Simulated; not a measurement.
**Cost against accuracy in the optics of RuS2 (Laurite)**

Settings are changed, step by step, from a base run on RuS2 (Laurite).

Method: DFT, PBE, plane-wave PAW, default files, scalar-relativistic, independent-particle optical response without local fields.

## Step 1: Starting point

Symmetry: Pa-3, No. 205, cubic system. The conventional cell has a = 5.611 Å, b = 5.611 Å, c = 5.611 Å, α = 90.00°, β = 90.00°, γ = 90.00°. Nearest to Ru lie 6 S at 2.35 Å. S has 1 S at 2.17 Å and 3 Ru at 2.35 Å nearest. Farther neighbours and most contacts between anions are not listed.

## Step 2: Spectrum

With the density converged, the vertical transitions are summed over the zone.

The input, input.yaml:

```yaml
crystal:
  lattice:
    - [5.6106, 0.0, 0.0]
    - [0.0, 5.6106, 0.0]
    - [0.0, 0.0, 5.6106]
  atoms:
    - { symbol: Ru, position: [0.0, 0.5, 0.5] }
    - { symbol: Ru, position: [0.5, 0.5, 0.0] }
    - { symbol: Ru, position: [0.5, 0.0, 0.5] }
    - { symbol: Ru, position: [0.0, 0.0, 0.0] }
    - { symbol: S, position: [0.38831, 0.11169, 0.88831] }
    - { symbol: S, position: [0.11169, 0.88831, 0.38831] }
    - { symbol: S, position: [0.88831, 0.38831, 0.11169] }
    - { symbol: S, position: [0.61169, 0.61169, 0.61169] }
    - { symbol: S, position: [0.61169, 0.88831, 0.11169] }
    - { symbol: S, position: [0.88831, 0.11169, 0.61169] }
    - { symbol: S, position: [0.11169, 0.61169, 0.88831] }
    - { symbol: S, position: [0.38831, 0.38831, 0.38831] }
kpoints:
  mp_grid: { grid: [4, 4, 4] }
scf:
  occupations: { method: fixed }
hamiltonian:
  xc: pbe
  pseudopotentials: { kind: paw }
output:
  optics:
    e_range: [0, 14]
    de: 0.05
    sigma: 0.15
    nscf_kmesh: { grid: [4, 4, 4] }
    bands: { spectra_wanted_up_to: 14 }
```

Run with:

```console
dft run input.yaml --threads 4 --pin off --max-ram 8192MiB --backend cpu --events-out ev --progress --plain --runs-dir out
```

Numbers of over 12 decimals in the logs are rounded to 6 here.

Log:

```text
[...]
Crystal: 12 atoms, lattice volume = 176.615 Å³
Basis set: ecut = 420 eV, 3407 PW (Γ)
Bands: 68, of which v1, the nominal top of the filled ones, is band 56 counted from 1 (55 counted from 0)
[...]
Space group: Pa-3 (ITA 205), of the structure as read, at distance tolerance 5.6e-5 Å
k-points: 11 of 64
[...]
preconditioner: auto → Resta (q_TF=auto, 2.529 Å⁻¹)  ε∞=10.1  [insulator: Δε(μ)=0.777 eV  Ē_g=8.293 eV  n_scr=56 (ndim 8)  ℏωp=25.0 eV  f_vac=0.000  ε∞_Penn≈10.1]
[...]
SCF 1 converged in 9 iterations: F = -30737.950289 eV  dr2 = 2.18e-12
[...]
SCF converged after 9 iterations
Free energy (F): -30737.950289 eV
[...]
Fermi energy:    13.395982 eV
[...]
(head of the table of spectra)
# eps_inf(xx yy zz) = 16.793941 16.793941 16.793941
# eps_inf_bands = all
# eps_inf_summed_bands(xx yy zz) = 16.670455 16.670455 16.670455
# eps_inf_completed(xx yy zz) = 16.793941 16.793941 16.793941
# k_sum = mesh_cells
# eps2_relative_error = 0.0007
# eps_inf_relative_error = 0.0039
# f_sum_n_eff(xx yy zz) = 75.099040 75.099040 75.099040 of n_electrons = 112.000000
# f_sum_n_eff_momentum_only(xx yy zz) = 78.053161 78.053161 78.053161
# n_bands = 125
# n_bands_set_by = photon_energy
# valid_up_to_ev = 21.278443
# evaluated_top_ev = 95.850000
# all_electron_strengths = true
# band_completion = completed
# lanczos_steps = 7
# wanted_up_to_ev = 14.000000
# change_inside_cells = 0.0005 (estimated)
```

The job ended after 67 s (4 threads of Arm Neoverse V1, shared host; peak memory 1.7 GiB).

Read-outs, printed or worked out from the files:

```
electronic dielectric constant ε∞, mean over x, y and z (by symmetry where fewer were run)                                                          : 16.79
absorption onset, first axis (α over 10⁴ cm⁻¹, or the direct gap if that lies higher)                                                               : 1.743 eV
main peak of Im epsilon, first axis                                                                                                                 : 3.079 eV
photocurrent from vertical transitions in a film 500 nm thick on a perfect mirror (two passes), AM1.5G, no front reflection, all carriers collected : 25.95 mA/cm²
least direct gap on the mesh                                                                                                                        : 0.9645 eV
bands summed                                                                                                                                        : 125
spectra valid up to                                                                                                                                 : 21.28 eV
program's estimate of the k-sum error in Im epsilon                                                                                                 : 0.07 %
electrons in the f-sum                                                                                                                              : 75.10
```

Table of Im ε, any direction by photon energy; read off at these points:

| photon energy (eV) | Im ε, any direction |
| --- | --- |
| 1.00 | 6.1e-4 |
| 1.50 | 0.229 |
| 2.00 | 3.73 |
| 2.50 | 17.2 |
| 3.00 | 29.4 |
| 3.10 | 29.7 |
| 3.50 | 26.8 |
| 4.00 | 19.8 |
| 4.50 | 14.8 |
| 5.00 | 10.4 |
| 5.50 | 8.03 |
| 6.00 | 7.41 |
| 6.50 | 6.61 |
| 7.00 | 7.36 |
| 7.50 | 8.63 |
| 7.90 | 9.06 |
| 8.00 | 8.84 |
| 8.50 | 5.96 |
| 9.00 | 5.35 |
| 9.50 | 6.55 |
| 10.00 | 6.74 |
| 10.50 | 4.86 |
| 11.00 | 4.33 |
| 11.50 | 4.43 |
| 12.00 | 3.61 |
| 12.50 | 3.45 |
| 13.00 | 3.06 |
| 13.50 | 2.91 |
| 14.00 | 2.64 |

The Im ε, any direction has its highest peak at 3.1 eV. 

## Step 3: Functional LDA

The cell stays as it is, so only the potential changes with the functional.

This step: DFT, LDA, plane-wave PAW, default files, scalar-relativistic, independent-particle optical response without local fields.

input.yaml: that of step 2 with these lines changed.

```diff
@@ -23,3 +23,3 @@
 hamiltonian:
-  xc: pbe
+  xc: lda
   pseudopotentials: { kind: paw }
```

Log:

```text
[...]
Crystal: 12 atoms, lattice volume = 176.615 Å³
Basis set: ecut = 420 eV, 3407 PW (Γ)
Bands: 68, of which v1, the nominal top of the filled ones, is band 56 counted from 1 (55 counted from 0)
[...]
k-points: 11 of 64
[...]
SCF 1 converged in 10 iterations: F = -29998.261537 eV  dr2 = 3.00e-13
[...]
SCF converged after 10 iterations
Free energy (F): -29998.261537 eV
[...]
Fermi energy:    13.143742 eV
[...]
(head of the table of spectra)
# eps_inf(xx yy zz) = 17.332307 17.332307 17.332307
# eps_inf_bands = all
# eps_inf_summed_bands(xx yy zz) = 17.208205 17.208205 17.208205
# eps_inf_completed(xx yy zz) = 17.332307 17.332307 17.332307
# k_sum = mesh_cells
# eps2_relative_error = 0.0008
# eps_inf_relative_error = 0.0039
# f_sum_n_eff(xx yy zz) = 75.048832 75.048832 75.048832 of n_electrons = 112.000000
# f_sum_n_eff_momentum_only(xx yy zz) = 78.411952 78.411952 78.411952
# n_bands = 125
# n_bands_set_by = photon_energy
# valid_up_to_ev = 21.131747
# evaluated_top_ev = 95.600000
# all_electron_strengths = true
# band_completion = completed
# lanczos_steps = 7
# wanted_up_to_ev = 14.000000
# change_inside_cells = 0.0005 (estimated)
```

Elapsed: 68 s, on 4 threads; peak memory 1.7 GiB.

This step gave:

```
electronic dielectric constant ε∞, mean over x, y and z (by symmetry where fewer were run)                                                          : 17.33
absorption onset, first axis (α over 10⁴ cm⁻¹, or the direct gap if that lies higher)                                                               : 1.702 eV
main peak of Im epsilon, first axis                                                                                                                 : 3.027 eV
photocurrent from vertical transitions in a film 500 nm thick on a perfect mirror (two passes), AM1.5G, no front reflection, all carriers collected : 27.05 mA/cm²
least direct gap on the mesh                                                                                                                        : 0.9208 eV
spectra valid up to                                                                                                                                 : 21.13 eV
program's estimate of the k-sum error in Im epsilon                                                                                                 : 0.08 %
electrons in the f-sum                                                                                                                              : 75.05
```

The runs together. Im ε against photon energy; read off at these points:

| photon energy (eV) | base run | functional LDA |
| --- | --- | --- |
| 1.00 | 6.1e-4 | 0.00145 |
| 1.50 | 0.229 | 0.244 |
| 2.00 | 3.73 | 4.79 |
| 2.50 | 17.2 | 19.0 |
| 3.00 | 29.4 | 30.1 |
| 3.10 | 29.7 | 29.9 |
| 3.50 | 26.8 | 27.0 |
| 4.00 | 19.8 | 19.5 |
| 4.50 | 14.8 | 14.7 |
| 5.00 | 10.4 | 10.1 |
| 5.50 | 8.03 | 7.81 |
| 6.00 | 7.41 | 7.28 |
| 6.50 | 6.61 | 6.41 |
| 7.00 | 7.36 | 7.95 |
| 7.50 | 8.63 | 8.83 |
| 7.90 | 9.06 | 9.00 |
| 8.00 | 8.84 | 8.45 |
| 8.50 | 5.96 | 5.83 |
| 9.00 | 5.35 | 5.41 |
| 9.50 | 6.55 | 6.93 |
| 10.00 | 6.74 | 6.40 |
| 10.50 | 4.86 | 4.75 |
| 11.00 | 4.33 | 4.26 |
| 11.50 | 4.43 | 4.29 |
| 12.00 | 3.61 | 3.52 |
| 12.50 | 3.45 | 3.45 |
| 13.00 | 3.06 | 2.97 |
| 13.50 | 2.91 | 2.94 |
| 14.00 | 2.64 | 2.56 |

ε∞ goes from 16.8 to 17.3, the least direct gap goes from 0.965 to 0.921 eV, the onset goes from 1.74 to 1.70 eV and the main peak goes from 3.08 to 3.03 eV, at about the same cost.

## Step 4: Functional r2SCAN

r2SCAN is a meta-GGA; through the kinetic-energy density it tends to open gaps somewhat over a GGA.

This step: DFT, r2SCAN, plane-wave PAW, default files, scalar-relativistic, independent-particle optical response without local fields.

input.yaml: that of step 3 with these lines changed.

```diff
@@ -23,3 +23,3 @@
 hamiltonian:
-  xc: lda
+  xc: r2scan
   pseudopotentials: { kind: paw }
```

Log:

```text
[...]
Crystal: 12 atoms, lattice volume = 176.615 Å³
Basis set: ecut = 500 eV, 4457 PW (Γ), exchange–correlation on 180×180×180 points (64 copies of the dense FFT grid, shifted against one another)
Bands: 68, of which v1, the nominal top of the filled ones, is band 56 counted from 1 (55 counted from 0)
[...]
k-points: 11 of 64
[...]
SCF 1 converged in 10 iterations: F = -30817.775912 eV  dr2 = 3.54e-13
[...]
SCF converged after 10 iterations
Free energy (F): -30817.775912 eV
[...]
Fermi energy:    13.212902 eV
[...]
(head of the table of spectra)
# eps_inf(xx yy zz) = 14.556816 14.556816 14.556816
# eps_inf_bands = all
# eps_inf_summed_bands(xx yy zz) = 14.438511 14.438511 14.438511
# eps_inf_completed(xx yy zz) = 14.556816 14.556816 14.556816
# k_sum = mesh_cells
# eps2_relative_error = 0.0007
# eps_inf_relative_error = 0.0040
# f_sum_n_eff(xx yy zz) = 78.509817 78.509817 78.509817 of n_electrons = 112.000000
# f_sum_n_eff_momentum_only(xx yy zz) = 74.298979 74.298979 74.298979
# n_bands = 125
# n_bands_set_by = photon_energy
# valid_up_to_ev = 22.554726
# evaluated_top_ev = 99.150000
# all_electron_strengths = true
# band_completion = completed
# lanczos_steps = 7
# wanted_up_to_ev = 14.000000
# change_inside_cells = 0.0005 (estimated)
```

It took 1.7 min on 4 threads; peak memory 2 GiB.

Read-outs, printed or worked out from the files:

* electronic dielectric constant ε∞, mean over x, y and z (by symmetry where fewer were run): 14.56
* absorption onset, first axis (α over 10⁴ cm⁻¹, or the direct gap if that lies higher): 1.995 eV
* main peak of Im epsilon, first axis: 3.409 eV
* photocurrent from vertical transitions in a film 500 nm thick on a perfect mirror (two passes), AM1.5G, no front reflection, all carriers collected: 19.65 mA/cm²
* least direct gap on the mesh: 1.194 eV
* spectra valid up to: 22.55 eV
* program's estimate of the k-sum error in Im epsilon: 0.07 %
* electrons in the f-sum: 78.51

The runs together. Table of Im ε by photon energy; read off at these points:

| photon energy (eV) | base run | functional r2SCAN |
| --- | --- | --- |
| 1.00 | 6.1e-4 | 0 |
| 1.50 | 0.229 | 0.0876 |
| 2.00 | 3.73 | 0.458 |
| 2.50 | 17.2 | 6.13 |
| 3.00 | 29.4 | 18.0 |
| 3.10 | 29.7 | 20.9 |
| 3.40 | 27.8 | 27.1 |
| 3.50 | 26.8 | 26.8 |
| 4.00 | 19.8 | 22.4 |
| 4.50 | 14.8 | 15.2 |
| 5.00 | 10.4 | 11.9 |
| 5.50 | 8.03 | 8.66 |
| 6.00 | 7.41 | 7.54 |
| 6.50 | 6.61 | 6.81 |
| 7.00 | 7.36 | 5.99 |
| 7.50 | 8.63 | 6.82 |
| 7.90 | 9.06 | 7.95 |
| 8.00 | 8.84 | 7.89 |
| 8.50 | 5.96 | 8.63 |
| 9.00 | 5.35 | 5.77 |
| 9.50 | 6.55 | 5.12 |
| 10.00 | 6.74 | 5.84 |
| 10.50 | 4.86 | 7.00 |
| 11.00 | 4.33 | 5.03 |
| 11.50 | 4.43 | 4.23 |
| 12.00 | 3.61 | 4.28 |
| 12.50 | 3.45 | 3.78 |
| 13.00 | 3.06 | 3.31 |
| 13.50 | 2.91 | 3.19 |
| 14.00 | 2.64 | 2.76 |

ε∞ goes from 16.8 to 14.6, the least direct gap goes from 0.965 to 1.19 eV, the onset goes from 1.74 to 1.99 eV and the main peak goes from 3.08 to 3.41 eV, at 1.5 times the base run's time.

## Step 5: Static response with local fields, r2SCAN

Perturbation theory gives the static response with local fields and the functional's kernel, and it needs no empty bands.

This step: DFT, r2SCAN, plane-wave PAW, default files, scalar-relativistic, static field response by perturbation theory with local fields.

input.yaml: that of step 4 with these lines changed.

```diff
@@ -25,8 +25,2 @@
   pseudopotentials: { kind: paw }
-output:
-  optics:
-    e_range: [0, 14]
-    de: 0.05
-    sigma: 0.15
-    nscf_kmesh: { grid: [4, 4, 4] }
-    bands: { spectra_wanted_up_to: 14 }
+dielectric: {}
```

Log:

```text
[...]
Crystal: 12 atoms, lattice volume = 176.615 Å³
Basis set: ecut = 500 eV, 4457 PW (Γ), exchange–correlation on 192×192×192 points (64 copies of the dense FFT grid, shifted against one another)
Bands: 68, of which v1, the nominal top of the filled ones, is band 56 counted from 1 (55 counted from 0)
[...]
k-points: 27 of 64 (irreducible under 4 space group operations, time reversal used)
[...]
SCF 1 converged in 9 iterations: F = -30817.775912 eV  dr2 = 3.15e-11
[...]
DFPT response loops at Γ: preconditioner auto → Resta (q_TF=auto, 2.529 Å⁻¹)  ε∞=8.0 (no band partly filled); β = 1.00, the filter's whole step (`scf.mixing.beta` (0.50) is not read by the response loops at its default; to damp them type it under 1.00, their step now; it binds the ground state too); Broyden in place of MSR1
[...]
Bands: 57, of which v1, the nominal top of the filled ones, is band 56 counted from 1 (55 counted from 0)
k-points: 4 of 64
[...]
SCF 1 converged in 6 iterations: F = -30816.435488 eV  dr2 = 1.09e-8
[...]
SCF converged after 9 iterations
Free energy (F): -30817.775912 eV
[...]
Fermi energy:    13.212903 eV
[...]
ε∞ (high-frequency dielectric tensor):
[...]
solved inside a basis spanned on kpoints, on 4×4×4 k-points, its susceptibility summed on 8×8×8: ε∞ is read to err by 5.8e-2, Z* by 2.8e-2 e (field_mesh: kpoints solves on kpoints); Z* is corrected for what the basis lacks
```

Wall time 2.5 min (4 threads); peak memory 3.1 GiB; 9.7 min of CPU time.

Numbers from this step:

* electronic dielectric constant ε∞, mean over x, y and z (by symmetry where fewer were run): 14.36

ε∞ with local fields:

```
14.36  0.00  0.00
 0.00 14.36  0.00
 0.00  0.00 14.36
```

Diagonal elements. Born, by row:

| atom | Z*xx (e) | Z*yy (e) | Z*zz (e) |
| --- | --- | --- | --- |
| Ru1 | -3.751 | -3.751 | -3.751 |
| Ru2 | -3.751 | -3.751 | -3.751 |
| Ru3 | -3.751 | -3.751 | -3.751 |
| Ru4 | -3.751 | -3.751 | -3.751 |
| S5 | 1.875 | 1.875 | 1.875 |
| S6 | 1.875 | 1.875 | 1.875 |
| S7 | 1.875 | 1.875 | 1.875 |
| S8 | 1.875 | 1.875 | 1.875 |
| S9 | 1.875 | 1.875 | 1.875 |
| S10 | 1.875 | 1.875 | 1.875 |
| S11 | 1.875 | 1.875 | 1.875 |
| S12 | 1.875 | 1.875 | 1.875 |

The ε∞ with local fields is isotropic, 14.36.

## Step 6: The ladder

Missteps, static runs and runs along another axis are left out of this table.

Times are for 4 threads of Arm Neoverse V1, shared host. The runs compared:

| no. | run | electronic dielectric constant ε∞, mean over x, y and z (by symmetry where fewer were run) | least direct gap on the mesh (eV) | absorption onset, first axis (α over 10⁴ cm⁻¹, or the direct gap if that lies higher) (eV) | main peak of Im epsilon, first axis (eV) | time | memory (GiB) |
| --- | --- | --- | --- | --- | --- | --- | --- |
| 1 | spectrum | 16.79 | 0.9645 | 1.743 | 3.079 | 67 s | 1.7 |
| 2 | functional LDA | 17.33 | 0.9208 | 1.702 | 3.027 | 68 s | 1.7 |
| 3 | functional r2SCAN | 14.56 | 1.194 | 1.995 | 3.409 | 1.7 min | 2.0 |

## Step 7: Summary of results

- electronic dielectric constant ε∞, mean over x, y and z (by symmetry where fewer were run) (independent particles): 16.8
- absorption onset, first axis (α over 10⁴ cm⁻¹, or the direct gap if that lies higher): 1.74 eV
- main peak of Im epsilon, first axis: 3.08 eV
- photocurrent from vertical transitions in a film 500 nm thick on a perfect mirror (two passes), AM1.5G, no front reflection, all carriers collected: 25.9 mA/cm²
- electronic dielectric constant ε∞, mean over x, y and z (by symmetry where fewer were run) (static response with local fields, r2SCAN): 14.4

**Reading.** ε∞ moves most in “functional r2SCAN” (-13 %) and “functional LDA” (+3 %). The absorption coefficient passes 10⁴ cm⁻¹ only at 1.74 eV, 0.78 eV above the least direct gap: the lowest transitions are weak or forbidden for this polarisation, or few states take part. Across the runs of step 6 the electronic dielectric constant ε∞, mean over x, y and z (by symmetry where fewer were run) runs from 14.6 (functional r2SCAN) to 17.3 (functional LDA), while the wall time spans a factor of 1.5. In the base spectrum excitons and phonon-assisted transitions are missing, and so are local fields; PBE gaps are as a rule too small, which pulls the onset down and ε∞ up. In the base run ε includes the program's bounded estimate of what the bands above those summed add.

[Logs are printed without paths, hosts, clocks, repeated set-up lines and the standing remarks that a program may print on its own settings, such as how far it seeks lower states.]

[Hosts, paths, dates, database ids (printed as entryN), source tags and the programs' standing remarks are cut or masked in the printed files.]
